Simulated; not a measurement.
## Mg_i (7-fold void) in Li6MgBr8 (Fm-3m), charge −1

One charge state (−1) of a self-interstitial in Li6MgBr8 (Fm-3m), run in a cell of 60 host atoms with 1 Mg put in.

Calculated with an electronic-structure code; plane-wave PAW DFT, PBEsol; relaxation and single points of a defect supercell at fixed charge in a uniform background.

### 1. Starting point

The cell holds 61 atoms: 24 Li, 5 Mg and 32 Br. Cell: a = 10.847 Å, b = 10.847 Å, c = 10.847 Å, α = 90.0°, β = 90.0°, γ = 90.0°. It derives from Li6MgBr8 (space group Fm-3m). Nearest the centre at fractional (0.378, 0.622, 0.622): Mg61 at 0.00 Å, Br60 at 2.36 Å, Br52 at 2.36 Å, Br46 at 2.36 Å, Li2 at 2.37 Å, Li18 at 2.37 Å, Li12 at 2.37 Å, Br30 at 2.40 Å. The cell carries charge −1.

The host's dielectric constants go in as inputs: 3.52 for the electrons alone, 11.03 with the ions, from a response run on this crystal (DFPT, PBEsol) at that run's own cell.

The cell's shortest repeat is 10.8 Å.

The total moment is held at 1 μB.

### 2. Relaxing the atoms, PBEsol

Random displacements of about 0.05 Å break the site symmetry at the start, so that the relaxation can reach a distorted minimum if there is one. Forces are taken at one point at (¼, ¼, ¼). The cell holds 1 electron more than the neutral one, with a uniform background that keeps it neutral on the whole. The electron count is odd, so at least one spin is unpaired; this run locks the moment at 1 μB.

Input file qm1_M1.relax/input.yaml:

```yaml
crystal:
  lattice:
    - [10.84714592, 0.0, 0.0]
    - [0.0, 10.84714592, 0.0]
    - [0.0, 0.0, 10.84714592]
  atoms:
    - { symbol: Li, position: [0.25, 0.0, 0.25] }
    - { symbol: Li, position: [0.25, 0.5, 0.75] }
    - { symbol: Li, position: [0.75, 0.0, 0.75] }
    - { symbol: Li, position: [0.75, 0.5, 0.25] }
    - { symbol: Li, position: [0.0, 0.25, 0.25] }
    - { symbol: Li, position: [0.0, 0.75, 0.75] }
    - { symbol: Li, position: [0.5, 0.25, 0.75] }
    - { symbol: Li, position: [0.5, 0.75, 0.25] }
    - { symbol: Li, position: [0.0, 0.25, 0.75] }
    - { symbol: Li, position: [0.0, 0.75, 0.25] }
    - { symbol: Li, position: [0.5, 0.25, 0.25] }
    - { symbol: Li, position: [0.5, 0.75, 0.75] }
    - { symbol: Li, position: [0.25, 0.0, 0.75] }
    - { symbol: Li, position: [0.25, 0.5, 0.25] }
    - { symbol: Li, position: [0.75, 0.0, 0.25] }
    - { symbol: Li, position: [0.75, 0.5, 0.75] }
    - { symbol: Li, position: [0.25, 0.25, 0.0] }
    - { symbol: Li, position: [0.25, 0.75, 0.5] }
    - { symbol: Li, position: [0.75, 0.25, 0.5] }
    - { symbol: Li, position: [0.75, 0.75, 0.0] }
    - { symbol: Li, position: [0.25, 0.25, 0.5] }
    - { symbol: Li, position: [0.25, 0.75, 0.0] }
    - { symbol: Li, position: [0.75, 0.25, 0.0] }
    - { symbol: Li, position: [0.75, 0.75, 0.5] }
    - { symbol: Mg, position: [0.0, 0.0, 0.0] }
    - { symbol: Mg, position: [0.0, 0.5, 0.5] }
    - { symbol: Mg, position: [0.5, 0.0, 0.5] }
    - { symbol: Mg, position: [0.5, 0.5, 0.0] }
    - { symbol: Br, position: [0.25, 0.25, 0.25] }
    - { symbol: Br, position: [0.25, 0.75, 0.75] }
    - { symbol: Br, position: [0.75, 0.25, 0.75] }
    - { symbol: Br, position: [0.75, 0.75, 0.25] }
    - { symbol: Br, position: [0.25, 0.25, 0.75] }
    - { symbol: Br, position: [0.25, 0.75, 0.25] }
    - { symbol: Br, position: [0.75, 0.25, 0.25] }
    - { symbol: Br, position: [0.75, 0.75, 0.75] }
    - { symbol: Br, position: [0.0, 0.24494824, 0.0] }
    - { symbol: Br, position: [0.0, 0.74494824, 0.5] }
    - { symbol: Br, position: [0.5, 0.24494824, 0.5] }
    - { symbol: Br, position: [0.5, 0.74494824, 0.0] }
    - { symbol: Br, position: [0.25505176, 0.0, 0.5] }
    - { symbol: Br, position: [0.25505176, 0.5, 0.0] }
    - { symbol: Br, position: [0.75505176, 0.0, 0.0] }
    - { symbol: Br, position: [0.75505176, 0.5, 0.5] }
    - { symbol: Br, position: [0.24494824, 0.0, 0.0] }
    - { symbol: Br, position: [0.24494824, 0.5, 0.5] }
    - { symbol: Br, position: [0.74494824, 0.0, 0.5] }
    - { symbol: Br, position: [0.74494824, 0.5, 0.0] }
    - { symbol: Br, position: [0.0, 0.0, 0.75505176] }
    - { symbol: Br, position: [0.0, 0.5, 0.25505176] }
    - { symbol: Br, position: [0.5, 0.0, 0.25505176] }
    - { symbol: Br, position: [0.5, 0.5, 0.75505176] }
    - { symbol: Br, position: [0.0, 0.0, 0.24494824] }
    - { symbol: Br, position: [0.0, 0.5, 0.74494824] }
    - { symbol: Br, position: [0.5, 0.0, 0.74494824] }
    - { symbol: Br, position: [0.5, 0.5, 0.24494824] }
    - { symbol: Br, position: [0.0, 0.25505176, 0.5] }
    - { symbol: Br, position: [0.0, 0.75505176, 0.0] }
    - { symbol: Br, position: [0.5, 0.25505176, 0.0] }
    - { symbol: Br, position: [0.5, 0.75505176, 0.5] }
  supercell: [1, 1, 1]
  defects:
    - { interstitial: { symbol: Mg, position: [0.377889, 0.622111, 0.622111] } }
total_charge: -1
basis:
  ecutwfc: 420
  xc_grid: 2
hamiltonian:
  xc: pbesol
kpoints:
  mp_grid: { grid: [1, 1, 1], shift: [0.25, 0.25, 0.25] }
magnetization:
  spin_polarized: true
  initial_magnetization: 1
  spin_locking: { lock_magnetization: hard }
scf:
  occupations: { method: fixed }
  max_iter: 100
output:
  forces: true
  charged_corrections: { epsilon: 3.52, static_epsilon: 11.03 }
relax:
  f_tol: 0.02
  max_steps: 80
  random_displacement: { amplitude: 0.05, seed: 5909 }
checkpoint:
  write: "../qm1_M1.relax.run"
  compress: false
  write_wavefunctions: true
  write_every: 100000
```

Started as:

```bash
$ dft run input.yaml --threads 4 --pin off --max-ram 7536MiB --backend cpu --events-out ev --progress --plain --runs-dir out
```

Numbers of over 12 decimals in the logs are rounded to 6 here.

What it wrote:

```text
[... repeated set-up lines and file paths are left out, and long positions are rounded to six places ...]
Engine: dft, aarch64-unknown-linux-gnu
Pseudopotentials: kind: paw
Pseudopotential: Li, paw, valence charge 3, recommended cutoff 420 eV (normal), Li.paw
Pseudopotential: Mg, paw, valence charge 10, recommended cutoff 420 eV (normal), Mg.paw
Pseudopotential: Br, paw, valence charge 7, recommended cutoff 420 eV (normal), Br.paw
Functional definition: PBEsol
  exchange = pbesol_x
  correlation = pbesol_c
Crystal: 61 atoms, lattice volume = 1276.281 Å³
Basis set: ecut = 420 eV, 24885 PW (Γ), exchange–correlation on 150×150×150 points (8 copies of the dense FFT grid, shifted against one another)
Bands: 235, of which v1, the nominal top of the filled ones, is band 174 counted from 1 (173 counted from 0)
Symmetry: 1 space group operations
k-points: 1
Non-local potential: Li, projectors of the file, l = 0: 3, l = 1: 2, l = 2: 1
Non-local potential: Mg, projectors of the file, l = 0: 3, l = 1: 2, l = 2: 1
Non-local potential: Br, projectors of the file, l = 0: 2, l = 1: 2, l = 2: 2
PAW form: soft (Blöchl's): semilocal exchange-correlation on the pseudo side does not see the compensation charge
PAW frozen core: Mg, regenerated for the run's functional, and the local potential with it (the file was generated under x = pbe(κ = 0.804, μ = 0.219515), c = pbe(β = 0.066725))
PAW frozen core: Br, regenerated for the run's functional, and the local potential with it (the file was generated under x = pbe(κ = 0.804, μ = 0.219515), c = pbe(β = 0.066725))
PAW one-centre angular grid: Li, 110 points (default); XC on 64 Gauss nodes
PAW one-centre angular grid: Mg, 110 points (default); XC on 64 Gauss nodes
PAW one-centre angular grid: Br, 110 points (default); XC on 64 Gauss nodes
Initial density: superposition of atomic densities (chi_scale 0.1, normalization cell, long waves kept (reshape's long-wave potential 0.35 eV rms))
Starting moments: Σ|m| = 1 μB on 61 of 61 sites
Initial wavefunctions: pseudopotential atomic-orbital guess
Functional: x = pbesol(κ = 0.804, μ = 0.123457), c = pbesol(β = 0.046)
SCF iter   1: F=—  HF=-102088.415497 eV  |F-HF|=—  |Δ(HF+E_count)|=         —  Δρ=1.92e-2 (↑1.90e-2 ↓1.92e-2)  dr2=4.20e1  dr2_m=6.93e-2  M=1.000 μB ∫|m|=1.014 μB  β_m=0.30  ethr=3.10e-3  ⟨swp⟩=6.0  Hψ=1606  notcnv=0  defer=118
preconditioner: auto → Resta (q_TF=auto, 2.196 Å⁻¹)  ε∞=3.7  [insulator: Δε(μ)=0.068 eV  Ē_g=8.818 eV  n_scr=250 (ndim 8)  ℏωp=14.5 eV  f_vac=0.002  ε∞_Penn≈3.7]
spin=Collinear: Resta preconditioning applied to the charge; magnetization (m = ρ↑ − ρ↓) channel mixes plain (no charge-response kernel on spin).
SCF iter   2: F=—  HF=-102080.736509 eV  |F-HF|=—  |Δ(HF+E_count)|=    7.68e0  Δρ=1.24e-2 (↑1.17e-2 ↓1.24e-2)  dr2=1.27e1  dr2_m=2.28e-2  M=1.000 μB ∫|m|=1.030 μB  β_m=0.47  ethr=3.10e-3  ⟨swp⟩=4.5  Hψ=833  notcnv=0  defer=118
SCF iter   3: F=—  HF=-102077.275130 eV  |F-HF|=—  |Δ(HF+E_count)|=    3.46e0  Δρ=4.15e-3 (↑4.15e-3 ↓4.08e-3)  dr2=1.34e0  dr2_m=8.19e-3  M=1.000 μB ∫|m|=1.048 μB  β_m=0.50  ethr=3.10e-3  ⟨swp⟩=4.0  Hψ=797  notcnv=0  defer=118
SCF iter   4: F=—  HF=-102077.027245 eV  |F-HF|=—  |Δ(HF+E_count)|=   2.48e-1  Δρ=1.86e-3 (↑1.73e-3 ↓1.86e-3)  dr2=2.18e-1  dr2_m=1.35e-3  M=1.000 μB ∫|m|=1.083 μB  β_m=0.64  ethr=3.86e-4  ⟨swp⟩=3.5  Hψ=597  notcnv=0  defer=119
SCF iter   5: F=—  HF=-102076.986360 eV  |F-HF|=—  |Δ(HF+E_count)|=   4.09e-2  Δρ=4.96e-4 (↑4.73e-4 ↓4.96e-4)  dr2=2.11e-2  dr2_m=3.40e-4  M=1.000 μB ∫|m|=1.100 μB  β_m=0.68  ethr=6.27e-5  ⟨swp⟩=3.5  Hψ=714  notcnv=0  defer=119
SCF iter   6: F=—  HF=-102076.987658 eV  |F-HF|=—  |Δ(HF+E_count)|=   1.30e-3  Δρ=2.43e-4 (↑2.43e-4 ↓2.12e-4)  dr2=3.20e-3  dr2_m=1.76e-4  M=1.000 μB ∫|m|=1.105 μB  β_m=0.84  ethr=6.07e-6  ⟨swp⟩=4.0  Hψ=641  notcnv=0  defer=119
SCF iter   7: F=—  HF=-102076.988142 eV  |F-HF|=—  |Δ(HF+E_count)|=   4.84e-4  Δρ=1.58e-4 (↑1.58e-4 ↓7.40e-5)  dr2=7.92e-4  dr2_m=1.12e-4  M=1.000 μB ∫|m|=1.106 μB  β_m=0.92  ethr=9.23e-7  ⟨swp⟩=3.0  Hψ=707  notcnv=0  defer=119
SCF iter   8: F=—  HF=-102076.988960 eV  |F-HF|=—  |Δ(HF+E_count)|=   8.18e-4  Δρ=9.27e-5 (↑9.27e-5 ↓5.82e-5)  dr2=1.42e-4  dr2_m=5.70e-5  M=1.000 μB ∫|m|=1.110 μB  β_m=0.96  ethr=2.28e-7  ⟨swp⟩=4.0  Hψ=706  notcnv=0  defer=119
SCF iter   9: F=—  HF=-102076.989530 eV  |F-HF|=—  |Δ(HF+E_count)|=   5.70e-4  Δρ=9.92e-5 (↑9.92e-5 ↓4.10e-5)  dr2=2.72e-4  dr2_m=4.86e-5  M=1.000 μB ∫|m|=1.119 μB  β_m=0.98  ethr=4.08e-8  ⟨swp⟩=5.0  Hψ=903  notcnv=0  defer=119
SCF iter  10: F=—  HF=-102076.990085 eV  |F-HF|=—  |Δ(HF+E_count)|=   5.55e-4  Δρ=4.08e-5 (↑3.77e-5 ↓4.08e-5)  dr2=4.97e-5  dr2_m=1.36e-5  M=1.000 μB ∫|m|=1.144 μB  β_m=0.99  ethr=4.08e-8  ⟨swp⟩=5.0  Hψ=908  notcnv=0  defer=119
SCF iter  11: F=—  HF=-102076.990190 eV  |F-HF|=—  |Δ(HF+E_count)|=   1.04e-4  Δρ=3.43e-5 (↑3.43e-5 ↓2.33e-5)  dr2=2.00e-5  dr2_m=8.37e-6  M=1.000 μB ∫|m|=1.154 μB  β_m=1.00  ethr=1.43e-8  ⟨swp⟩=4.0  Hψ=866  notcnv=0  defer=119
SCF iter  12: F=—  HF=-102076.990345 eV  |F-HF|=—  |Δ(HF+E_count)|=   1.56e-4  Δρ=2.54e-5 (↑1.82e-5 ↓2.54e-5)  dr2=4.09e-5  dr2_m=3.60e-6  M=1.000 μB ∫|m|=1.183 μB  β_m=1.00  ethr=2.88e-9  ⟨swp⟩=8.5  Hψ=1847  notcnv=0
SCF iter  13: F=—  HF=-102076.990365 eV  |F-HF|=—  |Δ(HF+E_count)|=   1.98e-5  Δρ=1.98e-5 (↑1.98e-5 ↓8.24e-6)  dr2=1.42e-5  dr2_m=1.71e-6  M=1.000 μB ∫|m|=1.186 μB  β_m=1.00  ethr=5.77e-9  ⟨swp⟩=4.0  Hψ=797  notcnv=0  defer=119
SCF iter  14: F=—  HF=-102076.990385 eV  |F-HF|=—  |Δ(HF+E_count)|=   2.01e-5  Δρ=1.23e-5 (↑1.23e-5 ↓5.49e-6)  dr2=4.68e-6  dr2_m=6.68e-7  M=1.000 μB ∫|m|=1.195 μB  β_m=1.00  ethr=2.88e-9  ⟨swp⟩=7.0  Hψ=1629  notcnv=0
SCF iter  15: F=—  HF=-102076.990395 eV  |F-HF|=—  |Δ(HF+E_count)|=   1.00e-5  Δρ=3.47e-6 (↑3.47e-6 ↓2.40e-6)  dr2=6.27e-7  dr2_m=5.97e-8  M=1.000 μB ∫|m|=1.204 μB  β_m=1.00  ethr=1.35e-9  ⟨swp⟩=7.0  Hψ=1529  notcnv=0
SCF iter  16: F=-102076.990396 eV  HF=-102076.990396 eV  |F-HF|=6.69e-8  |Δ(HF+E_count)|=   7.79e-7  Δρ=1.58e-6 (↑1.58e-6 ↓1.09e-6)  dr2=1.67e-7  dr2_m=1.14e-8  M=1.000 μB ∫|m|=1.207 μB  ethr=1.81e-10  ⟨swp⟩=5.0  Hψ=1192  notcnv=0
SCF 1 converged in 16 iterations: F = -102076.990396 eV  dr2 = 1.67e-7
  greatest PAW one-centre occupation: 1.000 electrons in one spin orbital (limit 2), on the Mg atom at site 60 (counted from 0), in its partial waves of l = 1
relax step   1: F+E_penalty+E_count = -102076.99039600 eV  Δ(F+E_penalty+E_count) = +0.000e0 eV  max|allowed force component| = 1.340e0 eV/Å  Δτ_max = 0.0000 Å  (16 SCF iters, dr2 threshold 1.00e-5 eV, accepted)
[...]
relax step   5: F+E_penalty+E_count = -102080.75321341 eV  Δ(F+E_penalty+E_count) = -1.521e-1 eV  max|allowed force component| = 3.453e-1 eV/Å  Δτ_max = 0.2000 Å  (6 SCF iters, dr2 threshold 4.42e-5 eV, accepted)
relax step   6: F+E_penalty+E_count = -102080.87425925 eV  Δ(F+E_penalty+E_count) = -1.210e-1 eV  max|allowed force component| = 2.418e-1 eV/Å  Δτ_max = 0.1932 Å  (6 SCF iters, dr2 threshold 4.33e-5 eV, accepted)
relax step   7: F+E_penalty+E_count = -102080.98325413 eV  Δ(F+E_penalty+E_count) = -1.090e-1 eV  max|allowed force component| = 1.671e-1 eV/Å  Δτ_max = 0.1952 Å  (6 SCF iters, dr2 threshold 2.87e-5 eV, accepted)
relax step   8: F+E_penalty+E_count = -102081.08623211 eV  Δ(F+E_penalty+E_count) = -1.030e-1 eV  max|allowed force component| = 1.218e-1 eV/Å  Δτ_max = 0.1952 Å  (7 SCF iters, dr2 threshold 1.33e-5 eV, accepted)
relax step   9: F+E_penalty+E_count = -102081.16877635 eV  Δ(F+E_penalty+E_count) = -8.254e-2 eV  max|allowed force component| = 9.883e-2 eV/Å  Δτ_max = 0.2000 Å  (7 SCF iters, dr2 threshold 7.08e-6 eV, accepted)
relax step  10: F+E_penalty+E_count = -102081.23748874 eV  Δ(F+E_penalty+E_count) = -6.871e-2 eV  max|allowed force component| = 7.173e-2 eV/Å  Δτ_max = 0.2000 Å  (7 SCF iters, dr2 threshold 5.19e-6 eV, accepted)
relax step  11: F+E_penalty+E_count = -102081.24329326 eV  Δ(F+E_penalty+E_count) = -5.805e-3 eV  max|allowed force component| = 9.706e-2 eV/Å  Δτ_max = 0.1960 Å  (7 SCF iters, dr2 threshold 2.71e-6 eV, accepted)
relax step  12: F+E_penalty+E_count = -102081.25473569 eV  Δ(F+E_penalty+E_count) = -1.144e-2 eV  max|allowed force component| = 9.593e-2 eV/Å  Δτ_max = 0.0617 Å  (6 SCF iters, dr2 threshold 4.96e-6 eV, accepted)
relax step  13: F+E_penalty+E_count = -102081.26616453 eV  Δ(F+E_penalty+E_count) = -1.143e-2 eV  max|allowed force component| = 5.996e-2 eV/Å  Δτ_max = 0.0777 Å  (7 SCF iters, dr2 threshold 8.99e-6 eV, accepted)
relax step  14: F+E_penalty+E_count = -102081.26714426 eV  Δ(F+E_penalty+E_count) = -9.797e-4 eV  max|allowed force component| = 5.677e-2 eV/Å  Δτ_max = 0.0626 Å  (6 SCF iters, dr2 threshold 1.40e-6 eV, accepted)
relax step  15: F+E_penalty+E_count = -102081.27183012 eV  Δ(F+E_penalty+E_count) = -4.686e-3 eV  max|allowed force component| = 7.238e-3 eV/Å  Δτ_max = 0.0348 Å  (5 SCF iters, dr2 threshold 1.26e-6 eV, accepted)
iter 1 solved again at ethr=9.50e-11 eV; its pass at ethr=3.10e-3 eV (dr2=3.30e-7 eV) is discarded
SCF iter   1: F=—  HF=-102081.271830 eV  |F-HF|=—  |Δ(HF+E_count)|=         —  Δρ=1.89e-6 (↑1.83e-6 ↓1.89e-6)  dr2=3.28e-7  dr2_m=3.19e-9  M=1.000 μB ∫|m|=1.069 μB  β_m=0.30  ethr=9.50e-11  ⟨swp⟩=1.0  Hψ=1078  notcnv=0  defer=114
SCF iter   2: F=—  HF=-102081.271830 eV  |F-HF|=—  |Δ(HF+E_count)|=   3.42e-8  Δρ=1.47e-6 (↑1.41e-6 ↓1.47e-6)  dr2=1.97e-7  dr2_m=1.88e-9  M=1.000 μB ∫|m|=1.069 μB  β_m=0.65  ethr=9.45e-11  ⟨swp⟩=2.0  Hψ=359  notcnv=0  defer=114
SCF iter   3: F=-102081.271830 eV  HF=-102081.271830 eV  |F-HF|=1.67e-9  |Δ(HF+E_count)|=   7.60e-8  Δρ=2.52e-7 (↑2.52e-7 ↓2.51e-7)  dr2=6.29e-9  dr2_m=6.16e-11  M=1.000 μB ∫|m|=1.069 μB  ethr=2.88e-11  ⟨swp⟩=3.0  Hψ=1503  notcnv=0
SCF 16 converged in 3 iterations: F = -102081.271830 eV  dr2 = 6.29e-9
relax step  16: F+E_penalty+E_count = -102081.27183020 eV  Δ(F+E_penalty+E_count) = -8.859e-8 eV  max|allowed force component| = 7.242e-3 eV/Å  Δτ_max = 0.0000 Å  (3 SCF iters, accepted)
NSCF: frozen V_eff on 1 k-points
the band table was solved once a step of the walk had ended and its energy, with any forces and stress, was formed, with the checks that follow a solve (2542 applications of the Hamiltonian). They found nothing against the state; [...]
SCF converged after 3 iterations
Magnetization: 1.0000 μB (174.0000 up, 173.0000 down)
Absolute magnetization: 1.0707 μB (∫|ρ↑−ρ↓|, with the PAW one-centre terms)
Spin contamination: 0.0042 ħ² per cell (⟨S²⟩ above its minimum at these occupations)
Per-site moments (μB) at R_I (Å): [(0.000240167, 1.111629), (0.018369, 1.092157), (0.000537095, 1.097930), [... 58 left out ...]
Free energy (F): -102081.271830 eV
Harris-Foulkes:  -102081.271830 eV  (|F-HF|=1.67e-9)
Internal energy: -102081.271830 eV  (E = F + TS)
E sigma→0 (E₀):  -102081.271830 eV
Fermi energy:    7.417169 (↑ 7.417169, ↓ 6.528639) eV
--- Per-component energies (eV) ---
  E_band       = -4260.410977
  E_kinetic    = 5214.494278
  E_local      = -18635.507945  (includes V_loc(G=0)·N_el)
  E_nonlocal   = 1954.916748
  E_hartree    = 5942.403673
  E_xc         = -8802.993612
  E_vxc        = -3885.920322  (∫ρ·V_xc dr)
  E_paw        = -72370.402879  (= ΣΔE_a)
  E_vpaw       = -793.199681  (= ΣTr[D̂ρ^β])
  E_aug_tail   = 0.000325  (compensation charges beyond the density's cutoff)
  E_ewald      = -15387.429380
  E_core_change = 3.246962  (= ΣΔE_core)
  E_smearing   = -0.000000  (= −TS)
  E_closure    = -0.000000  (closes the sum)
  E_deformation_potential = -10.953846  (in the stress; not in F)
  Σ components = -102081.271830   (vs F -102081.271830, Δ=0.00e0)
--- Forces (eV/Å), atoms counted from 1 ---
  atom   1  Li    -0.00301695    -0.00041529    -0.00058989
  atom   2  Li     0.00011042    -0.00622302     0.00114501
  [... 9 atoms left out ...]
  atom  12  Li     0.00657186     0.00104331     0.00120455
  [... 3 atoms left out ...]
  atom  16  Li    -0.00106635     0.00188260    -0.00056609
  [... 1 atom left out ...]
  atom  18  Li     0.00050228     0.00212982    -0.00431104
  [... 5 atoms left out ...]
  atom  24  Li    -0.00100172    -0.00082051     0.00208875
  [... 5 atoms left out ...]
  atom  30  Br    -0.00156472     0.00582973     0.00153485
  [... 15 atoms left out ...]
  atom  46  Br    -0.00000745    -0.00494274     0.00036053
  [... 5 atoms left out ...]
  atom  52  Br    -0.00375418    -0.00106074     0.00075543
  [... 7 atoms left out ...]
  atom  60  Br    -0.00236853    -0.00263194     0.00223916
  atom  61  Mg     0.00377744     0.00117997     0.00025608
  max |Σ_I F_I| component: 3.07e-5 eV/Å
--- Charged-cell corrections in eV (Makov–Payne, q = -1.000 e, ε = 11.030) ---
  F (periodic)     = -102081.271830  (uncorrected; the corrections below are reported, never added to it)
  E_corr1          = +0.170740  (monopole, q²α_M/2εL)
  F Makov-Payne    = -102081.101090  (F + E_corr1; no measured alignment; for a localised charge, not one spread in a band: unchecked)
  no potential alignment in this run, which stands beside a crystal: run the host's input off dft write-host-input, and read the two finished runs by dft place-levels (neither reads a slab, a wire or a sheet, whose cell leaves a vacuum)
--- Band table (eV) ---
  k-point 0 ↑: bands = ["-71.1497", "-70.9012", "-70.9009", "-70.8741", [... 227 left out ...] "11.1682", "11.2241", "11.2407", "11.2794"]
  k-point 0 ↓: bands = ["-71.1466", "-70.8870", "-70.8867", "-70.8645", [... 227 left out ...] "11.1916", "11.2542", "11.2594", "11.3016"]
--- Relaxed structure (16 steps of the walk, 16 accepted, 0 SCFs on fresh bases) ---
  F+E_penalty+E_count = -102081.27183020 eV   max|allowed force component| = 7.242e-3 eV/Å
  atoms:
    - { symbol: Li, position: [0.248350, 0.002783, 0.251903] }
    - { symbol: Li, position: [0.276187, 0.522978, 0.739292] }
    [... 9 atoms left out ...]
    - { symbol: Li, position: [0.481145, 0.747021, 0.747153] }
    [... 3 atoms left out ...]
    - { symbol: Li, position: [0.757487, 0.496072, 0.764197] }
    [... 1 atom left out ...]
    - { symbol: Li, position: [0.276106, 0.739104, 0.522984] }
    [... 5 atoms left out ...]
    - { symbol: Li, position: [0.757306, 0.764023, 0.496204] }
    [... 5 atoms left out ...]
    - { symbol: Br, position: [0.228500, 0.761322, 0.761576] }
    [... 15 atoms left out ...]
    - { symbol: Br, position: [0.220509, 0.491312, 0.491040] }
    [... 5 atoms left out ...]
    - { symbol: Br, position: [0.519070, 0.458958, 0.789288] }
    [... 7 atoms left out ...]
    - { symbol: Br, position: [0.518847, 0.789175, 0.458937] }
    - { symbol: Mg, position: [0.479228, 0.549037, 0.549196] }
```

Wall time 7.6 min (4 threads of Arm Neoverse V1, shared host); peak memory 3.1 GiB.

Relaxation path:

```csv
step,energy less that of the first step (eV),largest force component (eV/Å)
1,0.0000,1.3397
2,-2.0667,0.9063
3,-3.1160,0.5794
4,-3.6107,0.3490
5,-3.7628,0.3453
6,-3.8839,0.2418
7,-3.9929,0.1671
8,-4.0958,0.1218
9,-4.1784,0.0988
10,-4.2471,0.0717
11,-4.2529,0.0971
12,-4.2643,0.0959
13,-4.2758,0.0600
14,-4.2767,0.0568
15,-4.2814,0.0072
16,-4.2814,0.0072
```

The atoms that moved most (Å, from the sites as typed, ahead of the random displacement, the mean shift of all atoms taken out):

```csv
atom,dx,dy,dz,length
Mg61,1.096,-0.797,-0.796,1.572
Br60,0.202,0.366,-0.451,0.615
Br52,0.204,-0.449,0.366,0.614
Li2,0.281,0.245,-0.121,0.392
Li18,0.280,-0.122,0.244,0.391
Li8,-0.008,0.223,-0.238,0.326
Li7,-0.008,-0.237,0.223,0.325
Br46,-0.268,-0.098,-0.103,0.303
```

The largest force component ends at 0.0072 eV/Å, within the tolerance of 0.02 eV/Å. The energy fell by 4.28 eV, counted from the randomly displaced start.

Neighbours of Mg61 at the end:

```csv
atom,distance (Å)
Br52,2.815
Br60,2.816
Br46,2.944
Br44,3.018
Li2,3.030
Li18,3.031
Li12,3.037
Br39,3.201
Br56,3.201
```

(Part 1 of 2 ends here.)

[Logs are printed without paths, hosts, clocks, repeated set-up lines and the standing remarks that a program may print on its own settings, such as how far it seeks lower states.]

[Hosts, paths, dates, database ids (printed as entryN), source tags and the programs' standing remarks are cut or masked in the printed files.]

[A defect's name tells the site on which it was built; relaxed atoms can leave that site.]

[For some hosts the program warned that the k-mesh of the response run may be too coarse for force constants and the static dielectric constant; such warnings are not shown here.]
